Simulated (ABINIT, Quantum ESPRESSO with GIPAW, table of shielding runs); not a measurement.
# Shieldings in MgI2 in space group P-3m1 from a nuclear dipole's orbital moment, part 2 of 2

Aim: the absolute shielding of each site of MgI2 in space group P-3m1 by linear response (GIPAW) and by the converse method, at several levels, with their costs.

ABINIT 10.8.3 and Quantum ESPRESSO with GIPAW.

So far: The starting structure; GIPAW: ground state; GIPAW: response.

The database entry behind the starting cell has ideal inner coordinates that were not refined, so it need not match the best structure at ambient conditions.

### Step 4. Converse method: dipole on I1; PBE, zora 0, 18 Ha, 6×6×4

Level of this step: DFT, PBE, plane-wave PAW (JTH 2.0), scalar-relativistic datasets, non-relativistic dipole terms (zora 0), shielding from the orbital moment that a nuclear dipole induces (ABINIT).

A nuclear dipole of one atomic unit is put on one atom. The ground state with the dipole is followed by the k-derivatives of the wave functions, and the induced orbital moment, with its sign turned, is the shielding tensor applied to the dipole's direction; the site's symmetry gives the rest. The dipole breaks time reversal, so the whole zone is sampled. JTH 2.0 datasets hold the cores' Lamb term.

Input file run.abi:

```
ndtset 2
acell 3*1.0 Angstrom
rprim
  4.14000000 0.00000000 0.00000000
  -2.07000000 3.58534517 0.00000000
  0.00000000 0.00000000 6.88000000
natom 3
ntypat 2
znucl 53 12
typat 1 1 2
xred
  0.66666667 0.33333333 0.75000000
  0.33333333 0.66666667 0.25000000
  0.00000000 0.00000000 0.00000000
pseudos "I_PBE_JTH.xml, Mg_PBE_JTH.xml"
ecut 18
pawecutdg 36
pawovlp -1
kptopt 3
ngkpt 6 6 4
nshiftk 1
shiftk 0 0 0
nband 12
occopt 1
nsym 1
symmorphi 0
istwfk *1
chkprim 0
chksymbreak 0
chksymtnons 0
optforces 0
optstress 0
pawcpxocc 2
usexcnhat 0
paral_atom 0
paral_kgb 0
prtden 0
prteig 0
prtebands 0
prtgsr 0
natnd 1
iatnd 1
atndlist 0.6 0.48 0.64
tolvrs1 1d-11
nstep1 50
rfddk2 1
rfdir2 1 1 1
iscf2 -3
getwfk2 -1
orbmag2 2
tolwfr2 1d-18
nstep2 30
prtwf2 0
```

Run with:

```console
$ abinit run.abi > log
```

Numbers of over 12 decimals in the logs are rounded to 6 here.

The program printed:

```text
DATASET    1 : space group P1 (#  1); Bravais aP (primitive triclinic)
[...]
Values of the parameters that define the memory need for DATASET  1.
     intxc =       0    ionmov =       0      iscf =      17    lmnmax =       8
     lnmax =       4     mgfft =      50  mpssoang =       2    mqgrid =    3512
     natom =       3  nloc_mem =       2    nspden =       1   nspinor =       1
    nsppol =       1      nsym =       1    n1xccc =       1    ntypat =       2
    occopt =       1   xclevel =       2
       mpw =        2551          nfft =       45000          nkpt =         144
 PAW method is used; the additional fine FFT grid is defined by:
   mgfftf=        72    nfftf =    145800
[...]
DATASET    2 : space group P1 (#  1); Bravais aP (primitive triclinic)
[...]
Values of the parameters that define the memory need for DATASET  2 (RF).
     intxc =       0      iscf =      -3    lmnmax =       8     lnmax =       4
     mgfft =      50  mpssoang =       2    mqgrid =    3001     natom =       3
  nloc_mem =       2    nspden =       1   nspinor =       1    nsppol =       1
      nsym =       1    n1xccc =       1    ntypat =       2    occopt =       1
   xclevel =       2
      nfft =       45000          nkpt =         144
[...]
acell      1.8897261259E+00  1.8897261259E+00  1.8897261259E+00 Bohr
              amu      1.26904470E+02  2.43050000E+01
         atndlist      6.0000000000E-01  4.8000000000E-01  6.4000000000E-01
[...]
ecut      1.80000000E+01 Hartree
           getwfk1          0
           getwfk2         -1
            iatnd        1    0    0
             iscf1         17
             iscf2         -3
     [istwfk list left out]
              ixc     -101130
           jdtset        1    2
     [kpt list left out]
           kptopt           3
         kptrlatt        6    0    0      0    6    0      0    0    4
[...]
natnd           1
            natom           3
            nband          12
           ndtset           2
            ngfft          30      30      50
          ngfftdg          45      45      72
             nkpt         144
            nstep1         50
            nstep2         30
             nsym           1
           ntypat           2
        nucdipmom      6.0000000000E-01  4.8000000000E-01  6.4000000000E-01
[...]
occ      2.000000  2.000000  2.000000  2.000000  2.000000  2.000000
[...]
optforces           0
        optstress           0
           orbmag1          0
           orbmag2          2
        pawcpxocc           2
        pawecutdg      3.60000000E+01 Hartree
          pawovlp     -1.0000000000E+00
[...]
rfddk1          0
            rfddk2          1
            rprim      4.1400000000E+00  0.0000000000E+00  0.0000000000E+00
[...]
spgroup           1
        symmorphi           0
           tolvrs1     1.00000000E-11
           tolvrs2     0.00000000E+00
           tolwfr1     0.00000000E+00
           tolwfr2     1.00000000E-18
            typat      1  1  2
        usexcnhat           0
           useylm           1
     [wtk list left out]
[...]
xred      6.6666667000E-01  3.3333333000E-01  7.5000000000E-01
[...]
znucl       53.00000   12.00000
[...]
dimensions: {natom: 3, nkpt: 144, mband: 12, nsppol: 1, nspinor: 1, nspden: 1, mpw: 2551, }
cutoff_energies: {ecut:  18.0, pawecutdg:  36.0, }
electrons: {nelect:   2.40000000E+01, charge:   0.00000000E+00, occopt:   1.00000000E+00, tsmear:   1.00000000E-02, }
[...]
Unit cell volume ucvol=  6.8915412E+02 bohr^3
[...]
Coarse grid specifications (used for wave-functions):
[...]
Fine grid specifications (used for densities):
[...]
4.26881917E+03                                ecore*ucvol(ha*bohr**3)
[...]
solver: {iscf: 17, nstep: 50, nline: 4, wfoptalg: 10, }
tolerances: {tolvrs: 1.00E-11, }
[...]
ETOT  1  -83.608840120085    -8.361E+01 7.071E+00 5.342E+00
 ETOT  2  -87.087383366676    -3.479E+00 1.865E-02 5.981E+00
 ETOT  3  -87.044411980080     4.297E-02 2.365E-04 2.386E+00
 ETOT  4  -87.042039624481     2.372E-03 5.090E-06 2.168E+00
 ETOT  5  -87.032861848725     9.178E-03 1.796E-05 1.339E+00
 ETOT  6  -87.019940461123     1.292E-02 2.654E-04 1.027E-01
 ETOT  7  -87.019642705186     2.978E-04 7.655E-06 3.043E-03
 ETOT  8  -87.019611632592     3.107E-05 7.395E-07 4.102E-04
 ETOT  9  -87.019611394578     2.380E-07 8.743E-09 1.816E-04
 ETOT 10  -87.019611131858     2.627E-07 1.207E-08 1.926E-05
 ETOT 11  -87.019611400017    -2.682E-07 2.447E-09 1.208E-05
 ETOT 12  -87.019611419724    -1.971E-08 2.949E-09 6.026E-06
 ETOT 13  -87.019611400510     1.921E-08 1.013E-09 3.832E-07
 ETOT 14  -87.019611399193     1.318E-09 3.138E-10 2.360E-07
 ETOT 15  -87.019611399897    -7.042E-10 1.570E-11 2.442E-08
 ETOT 16  -87.019611399880     1.644E-11 2.944E-11 7.522E-09
 ETOT 17  -87.019611399897    -1.690E-11 3.786E-12 5.841E-09
[...]
----iterations are completed or convergence reached----
[...]
f-sum rule ratio=    8.0721947316E-01
 Expectation of eigenvalue derivatives (hartree) for nkpt= 144  k points:
  (in case of degenerate eigenvalues, averaged derivative)
 [levels by k-point left out]

 Nine components of 2nd-order total energy (hartree) are
 1,2,3: 0th-order hamiltonian combined with 1st-order wavefunctions
     kin0=   3.28083699E+01 eigvalue=   1.07471277E+01  local=  -1.44888326E+01  nclr dpl0=  -2.50484098E-07
 4,5,6: 1st-order hamiltonian combined with 1st and 0th-order wfs
     kin1=  -3.33221430E+01  Hartree=   0.00000000E+00     xc=   0.00000000E+00  nclr dpl1=  -2.55142906E-10
 7,8,9: eventually, occupation + non-local contributions
    edocc=   0.00000000E+00     enl0=  -1.04601018E+01   enl1=  -5.84583288E+00
 10: eventually, PAW "on-site" Hxc contribution: epaw1=   0.00000000E+00
 1-10 gives the relaxation energy (to be shifted if some occ is /=2.0)
   erelax=  -2.05614130E+01
 11 Contribution from 1st-order change of wavefunctions overlap
 eovl1 =  -9.77425037E-01
  No Ewald or frozen-wf contrib.: the relaxation energy is the total one
 2DEtotal=   -0.2056141300E+02 Ha. Also 2DEtotal=   -0.559504550823E+03 eV
    (  non-var. 2DEtotal :   -2.0561412989E+01 Ha)
[...]
symkpt : not enough symmetry to change the number of k points.

 Initialisation of the first-order wave-functions :
  ireadwf=   0
[...]
solver: {iscf: -3, nstep: 30, nline: 4, wfoptalg: 10, }
tolerances: {tolwfr: 1.00E-18, }
[...]
At SCF step   14   max residual=  1.00E-18 < tolwfr=  1.00E-18 =>converged.
[...]
----iterations are completed or convergence reached----
[...]
f-sum rule ratio=    8.0721950100E-01
 Expectation of eigenvalue derivatives (hartree) for nkpt= 144  k points:
  (in case of degenerate eigenvalues, averaged derivative)
 [levels by k-point left out]

 Nine components of 2nd-order total energy (hartree) are
 1,2,3: 0th-order hamiltonian combined with 1st-order wavefunctions
     kin0=   3.28083883E+01 eigvalue=   1.07471283E+01  local=  -1.44888315E+01  nclr dpl0=  -2.96296691E-07
 4,5,6: 1st-order hamiltonian combined with 1st and 0th-order wfs
     kin1=  -3.33221442E+01  Hartree=   0.00000000E+00     xc=   0.00000000E+00  nclr dpl1=  -6.06755374E-11
 7,8,9: eventually, occupation + non-local contributions
    edocc=   0.00000000E+00     enl0=  -1.04601144E+01   enl1=  -5.84584658E+00
 10: eventually, PAW "on-site" Hxc contribution: epaw1=   0.00000000E+00
 1-10 gives the relaxation energy (to be shifted if some occ is /=2.0)
   erelax=  -2.05614204E+01
 11 Contribution from 1st-order change of wavefunctions overlap
 eovl1 =  -9.77424994E-01
  No Ewald or frozen-wf contrib.: the relaxation energy is the total one
 2DEtotal=   -0.2056142039E+02 Ha. Also 2DEtotal=   -0.559504751941E+03 eV
    (  non-var. 2DEtotal :   -2.0561420380E+01 Ha)
[...]
symkpt : not enough symmetry to change the number of k points.

 Initialisation of the first-order wave-functions :
  ireadwf=   0
[...]
solver: {iscf: -3, nstep: 30, nline: 4, wfoptalg: 10, }
tolerances: {tolwfr: 1.00E-18, }
[...]
ETOT  5  -5.572976     -1.196E-08 7.976E-10 0.000E+00
 ETOT  6  -5.572976     -6.224E-10 4.186E-11 0.000E+00
 ETOT  7  -5.572976     -4.415E-11 3.153E-12 0.000E+00
 ETOT  8  -5.572976     -3.435E-12 2.415E-13 0.000E+00
 ETOT  9  -5.572976     -2.629E-13 2.144E-14 0.000E+00
 ETOT 10  -5.572976     -2.398E-14 1.696E-15 0.000E+00
 ETOT 11  -5.572976     -5.329E-15 1.534E-16 0.000E+00
 ETOT 12  -5.572976      1.599E-14 1.250E-17 0.000E+00
 ETOT 13  -5.572976     -2.132E-14 1.104E-18 0.000E+00
 ETOT 14  -5.572976      1.776E-15 9.991E-19 0.000E+00

 At SCF step   14   max residual=  9.99E-19 < tolwfr=  1.00E-18 =>converged.
[...]
----iterations are completed or convergence reached----
[...]
f-sum rule ratio=    8.0515580967E-01
 Expectation of eigenvalue derivatives (hartree) for nkpt= 144  k points:
  (in case of degenerate eigenvalues, averaged derivative)
 [levels by k-point left out]

 Nine components of 2nd-order total energy (hartree) are
 1,2,3: 0th-order hamiltonian combined with 1st-order wavefunctions
     kin0=   8.83771151E+00 eigvalue=   2.89043374E+00  local=  -3.81741819E+00  nclr dpl0=  -4.75516166E-08
 4,5,6: 1st-order hamiltonian combined with 1st and 0th-order wfs
     kin1=  -9.02622788E+00  Hartree=   0.00000000E+00     xc=   0.00000000E+00  nclr dpl1=  -2.32278349E-11
 7,8,9: eventually, occupation + non-local contributions
    edocc=   0.00000000E+00     enl0=  -2.86878295E+00   enl1=  -1.58869256E+00
 10: eventually, PAW "on-site" Hxc contribution: epaw1=   0.00000000E+00
 1-10 gives the relaxation energy (to be shifted if some occ is /=2.0)
   erelax=  -5.57297638E+00
 11 Contribution from 1st-order change of wavefunctions overlap
 eovl1 =  -2.65516157E-01
  No Ewald or frozen-wf contrib.: the relaxation energy is the total one
 2DEtotal=   -0.5572976381E+01 Ha. Also 2DEtotal=   -0.151648412841E+03 eV
    (  non-var. 2DEtotal :   -5.5729763778E+00 Ha)
[...]
Orbital magnetic moment computed with DFPT derivative wavefunctions

 Orbital magnetic moment, Cartesian directions :
 -2.27689889E-03 -1.82152039E-03 -2.32728986E-03

 Chern vector, Cartesian directions :
  8.58114567E-07  6.86486372E-07  1.50351262E-06

 Orbital magnetic moment, term-by-term breakdown :
     rho(1) CC :   1.57486024E-03  1.25988774E-03  1.78340647E-03
    rho(1) VV1 :   1.54855071E-05  1.23883980E-05  1.59697886E-05
    rho(1) VV2 :   2.47523301E-06  1.98018713E-06  2.77503359E-06
     rho(0) NL :   1.71748927E-04  1.37398334E-04  1.81232882E-04
   <L_R> terms :  -6.27635820E-04 -5.02108668E-04 -6.69253039E-04
 <A0.An> terms :   4.40552565E-06  3.52442090E-06  4.70007230E-06
    Lamb terms :  -3.41823850E-03 -2.73459080E-03 -3.64612107E-03
 Chern vector, term-by-term breakdown :
  Ch CC :   1.23092719E-06  9.84736458E-07  1.90104726E-06
 Ch vv1 :  -3.72812619E-07 -2.98250087E-07 -3.97534642E-07
 Ch vv2 :   2.92491065E-21  7.60923445E-20 -1.67040853E-20
[...]
---- first-order wavefunction calculations are completed ----

 respfn : d/dk was computed, but no 2DTE, so no DDB output.

== END DATASET(S) ==

[key lines of the parts left out:]
Total energy DC (eV): -3.92751582371502E+05
```

Along the dipole the shielding is 3729.9 ppm. The Chern vector, which should vanish, has length 1.9e-06. In mesh series on salts like this, lengths over 2.5e-7 went with errors from several ppm on light ions to many hundreds on heavy ones, so the run counts as not converged.

### Step 5. Converse method: dipole on I1; PBE, zora 0, 18 Ha, 4×4×2

Against the first converse run the mesh is changed, to see how fast the orbital moment converges.

Changes to run.abi since step 4:

```diff
@@ -19,3 +19,3 @@
 kptopt 3
-ngkpt 6 6 4
+ngkpt 4 4 2
 nshiftk 1
```

Run with:

```console
$ abinit run.abi > log
```

The program printed:

```text
[... set-up and SCF cycles left out ...]

 Orbital magnetic moment computed with DFPT derivative wavefunctions

 Orbital magnetic moment, Cartesian directions :
 -1.91251187E-03 -1.53001244E-03 -1.73523427E-03

 Chern vector, Cartesian directions :
  7.49963346E-06  5.99968959E-06  1.20638949E-05

 Orbital magnetic moment, term-by-term breakdown :
     rho(1) CC :   1.94007456E-03  1.55205930E-03  2.37601933E-03
    rho(1) VV1 :   1.52056711E-05  1.21645283E-05  1.56225065E-05
    rho(1) VV2 :   2.45131178E-06  1.96105102E-06  2.76173604E-06
     rho(0) NL :   1.71215798E-04  1.36969734E-04  1.81381117E-04
   <L_R> terms :  -6.27617325E-04 -5.02093543E-04 -6.69588056E-04
 <A0.An> terms :   4.39661200E-06  3.51728998E-06  4.69015394E-06
    Lamb terms :  -3.41823850E-03 -2.73459080E-03 -3.64612107E-03
 Chern vector, term-by-term breakdown :
  Ch CC :   7.87932233E-06  6.30344062E-06  1.24698279E-05
 Ch vv1 :  -3.79688874E-07 -3.03751029E-07 -4.05932962E-07
 Ch vv2 :  -2.41536739E-22 -1.02570396E-22  2.18441856E-20
[...]
---- first-order wavefunction calculations are completed ----

 respfn : d/dk was computed, but no 2DTE, so no DDB output.

== END DATASET(S) ==
```

Along the dipole the shielding is 2992.5 ppm. The Chern vector, which should vanish, has length 1.5e-05. In mesh series on salts like this, lengths over 2.5e-7 went with errors from several ppm on light ions to many hundreds on heavy ones, so the run counts as not converged.

### Step 6. Converse method: dipole on I1; LDA, zora 0, 18 Ha, 4×4×2

Against the PBE run at zora 0 on the same mesh, the functional is changed.

Changes to run.abi since step 5:

```diff
@@ -14,3 +14,3 @@
   0.00000000 0.00000000 0.00000000
-pseudos "I_PBE_JTH.xml, Mg_PBE_JTH.xml"
+pseudos "I_LDA_JTH.xml, Mg_LDA_JTH.xml"
 ecut 18
```

Run with:

```console
$ abinit run.abi > log
```

The program printed:

```text
[... set-up and SCF cycles left out ...]

 Orbital magnetic moment computed with DFPT derivative wavefunctions

 Orbital magnetic moment, Cartesian directions :
 -1.67534384E-03 -1.34027673E-03 -1.42737499E-03

 Chern vector, Cartesian directions :
  1.05587458E-05  8.44696935E-06  1.63858266E-05

 Orbital magnetic moment, term-by-term breakdown :
     rho(1) CC :   2.21252270E-03  1.77001740E-03  2.72135312E-03
    rho(1) VV1 :   1.04314812E-05  8.34517306E-06  1.04441381E-05
    rho(1) VV2 :   2.40664541E-06  1.92531815E-06  2.71308059E-06
     rho(0) NL :   1.70324632E-04  1.36258939E-04  1.80684426E-04
   <L_R> terms :  -6.59473087E-04 -5.27578586E-04 -7.03576844E-04
 <A0.An> terms :   4.73649132E-06  3.78919286E-06  5.05263948E-06
    Lamb terms :  -3.41629271E-03 -2.73303416E-03 -3.64404555E-03
 Chern vector, term-by-term breakdown :
  Ch CC :   1.09325465E-05  8.74600984E-06  1.67857787E-05
 Ch vv1 :  -3.73800678E-07 -2.99040492E-07 -3.99952091E-07
 Ch vv2 :  -8.93355062E-23 -1.98523347E-23  1.22083587E-20
[...]
---- first-order wavefunction calculations are completed ----

 respfn : d/dk was computed, but no 2DTE, so no DDB output.

== END DATASET(S) ==
```

Along the dipole the shielding is 2562.1 ppm. The Chern vector, which should vanish, has length 2.1e-05. In mesh series on salts like this, lengths over 2.5e-7 went with errors from several ppm on light ions to many hundreds on heavy ones, so the run counts as not converged.

### Step 7. All levels side by side

The runs with the dipole on the other atom differ from those above in iatnd alone.

| level | dipole on | shielding along it (ppm) | Chern vector |
| --- | --- | --- | --- |
| PBE, zora 0, 18 Ha, 6×6×4 | I1 | 3729.9 | 1.9e-06 |
| PBE, zora 0, 18 Ha, 6×6×4 | Mg3 | 555.2 | 2.3e-08 |
| PBE, zora 0, 18 Ha, 4×4×2 | I1 | 2992.5 | 1.5e-05 |
| PBE, zora 0, 18 Ha, 4×4×2 | Mg3 | 551.8 | 1.8e-07 |
| LDA, zora 0, 18 Ha, 4×4×2 | I1 | 2562.1 | 2.1e-05 |
| LDA, zora 0, 18 Ha, 4×4×2 | Mg3 | 538.0 | 2.5e-07 |

Isotropic shieldings and spans in ppm, all without the macroscopic shape term. Core time is summed over the runs of a row, on shared hosts.

| method | functional | relativity | cutoff | mesh | core time | σ I1 | σ Mg3 | span I1 | span Mg3 |
| --- | --- | --- | --- | --- | --- | --- | --- | --- | --- |
| GIPAW (in doubt) | PBE | scalar | 65 Ry | 7×7×4 | 18 min | 3778.2 | 557.1 | 100.8 | 3.4 |
| converse (too coarse for a site) | PBE | zora 0 | 18 Ha | 6×6×4 | – | 3742.0 | 555.6 | 158.4 | 4.7 |
| converse (too coarse for a site) | PBE | zora 0 | 18 Ha | 4×4×2 | – | 3028.8 | 552.9 | 476.2 | 14.8 |
| converse (too coarse for a site) | LDA | zora 0 | 18 Ha | 4×4×2 | – | 2604.9 | 539.3 | 562.0 | 16.9 |

### Step 8. Summary of results

```json
{
 "σ_iso of 127I (I1), GIPAW, in doubt": "3778.2 ppm",
 "σ_iso of 127I (I1), converse, zora 0, not converged": "3742.0 ppm",
 "σ_iso of 25Mg (Mg3), GIPAW, in doubt": "557.1 ppm",
 "σ_iso of 25Mg (Mg3), converse, zora 0": "555.6 ppm"
}
```

In words: On the finest mesh the Chern vector is over 2.5e-7 for the dipole on I1, so the converse value there is not converged with mesh or cutoff. The converse values lie -36.2 ppm (I1) and -1.6 ppm (Mg3) from GIPAW's, which are in doubt themselves. GIPAW's own mesh and cutoff were not varied. From mesh 4×4×2 to 6×6×4 the converse values move by +713.2 ppm (I1) and +2.7 ppm (Mg3). LDA in place of PBE moves I1 by -423.9 ppm and Mg3 by -13.6 ppm. The mesh is too coarse for a site at least, so part of that may be mesh error. The GIPAW run fails our soundness test (its mesh may be too coarse for these ions, by the f-sum rule or their weight), so its values are no yardstick here and agreement or difference proves little. pw.x replaced augmentation functions and says that this moves results, a possible part of the difference between the programs. This build of gipaw.x prints that it isn't audited and that its numbers are no references by themselves. No run here holds spin-orbit coupling, which is large on these heavy atoms and reaches their neighbours. Atoms are fixed at the given structure, with no thermal motion. The shape term of a sphere, left out, would add about 6 ppm to every shielding, by GIPAW's valence susceptibility.

[Banner, clock, file and dataset-listing lines were taken out of the logs.]

[Logs are printed without paths, hosts, clocks, repeated set-up lines and the standing remarks that a program may print on its own settings, such as how far it seeks lower states.]

[Hosts, paths, dates, database ids (printed as entryN), source tags and the programs' standing remarks are cut or masked in the printed files.]

[This study's Quantum ESPRESSO runs used a patched development version (8.0dev).]
